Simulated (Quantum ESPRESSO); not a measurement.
Entries from a set of simulations; values are calculated unless marked as measured.

```json
{"subject": "λ and ρ(T) of Sr (Fm-3m) from pw.x, ph.x and EPW", "lattice_ang": [[0.0, 2.898, 2.898], [2.898, 0.0, 2.898], [2.898, 2.898, 0.0]], "atoms": [["Sr", 0.0, 0.0, 0.0]], "method": "DFT LDA, scalar-relativistic, plane waves, PseudoDojo 0.4.1 norm-conserving pseudopotentials", "program": "Quantum ESPRESSO 7.5", "settings_of_one_run": "cutoff 925.2 eV, cold occupations, smearing width 0.2721 eV, n Wannier 9, projections Sr: s;p;d, frozen window top 2.5 eV over the Fermi level, coarse k mesh 8×8×8, 4×4×4 q-mesh, 12×12×12 k-mesh, fine q mesh 16×16×16, fine mesh 32×32×32, delta width 0 eV; 0 is adaptive, window 0.32 eV, temperatures (150, 200, 273, 300, 400, 500) K", "cost": "13 runs, 67 min in all on 8 MPI ranks of Arm Neoverse V2, shared host (the runs of this entry)", "notes": "The last refinement of the mesh moved the resistivity by 13 %, so it is not converged, and no rank of the meshes against a measured value means much. N(E_F) runs from 0.23 to 0.41 states/eV a spin over these sums; λ is quoted for fine k 32×32×32, q 16×16×16, width 0.1 eV, and it is not converged. Between 150 and 500 K the resistivity rises by a factor of 2.08, against 3.33 for a straight line through the origin; phonon scattering should fall faster than that line on cooling, so the temperature dependence is not converged. The q mesh of ph.x (4×4×4), the k mesh and smearing of the ground state (12×12×12) and EPW’s coarse k mesh (8×8×8) were not varied. Only scattering by harmonic phonons counts; impurities, grain boundaries and thermal expansion are left out, and μ* is typed.", "results": {"wannier_functions_band_error": "9 functions; 4 meV r.m.s.", "coupling_constant_lambda_fine_k_32x32x32_q_16x16x16_width_0p1_ev_window_0p41_ev": "0.117", "omega_log": "7.62 meV", "tc_at_mu_star_0p13_allen_dynes": "under 1 mK", "resistivity_at_300_k_24x24x24": "40.9 μΩ cm", "resistivity_at_300_k_32x32x32": "35.4 μΩ cm"}}
```

[The logs of pw.x and epw.x are selected lines.]

[Logs are printed without paths, hosts, clocks, repeated set-up lines and the standing remarks that a program may print on its own settings, such as how far it seeks lower states.]

[Hosts, paths, dates, database ids (printed as entryN), source tags and the programs' standing remarks are cut or masked in the printed files.]
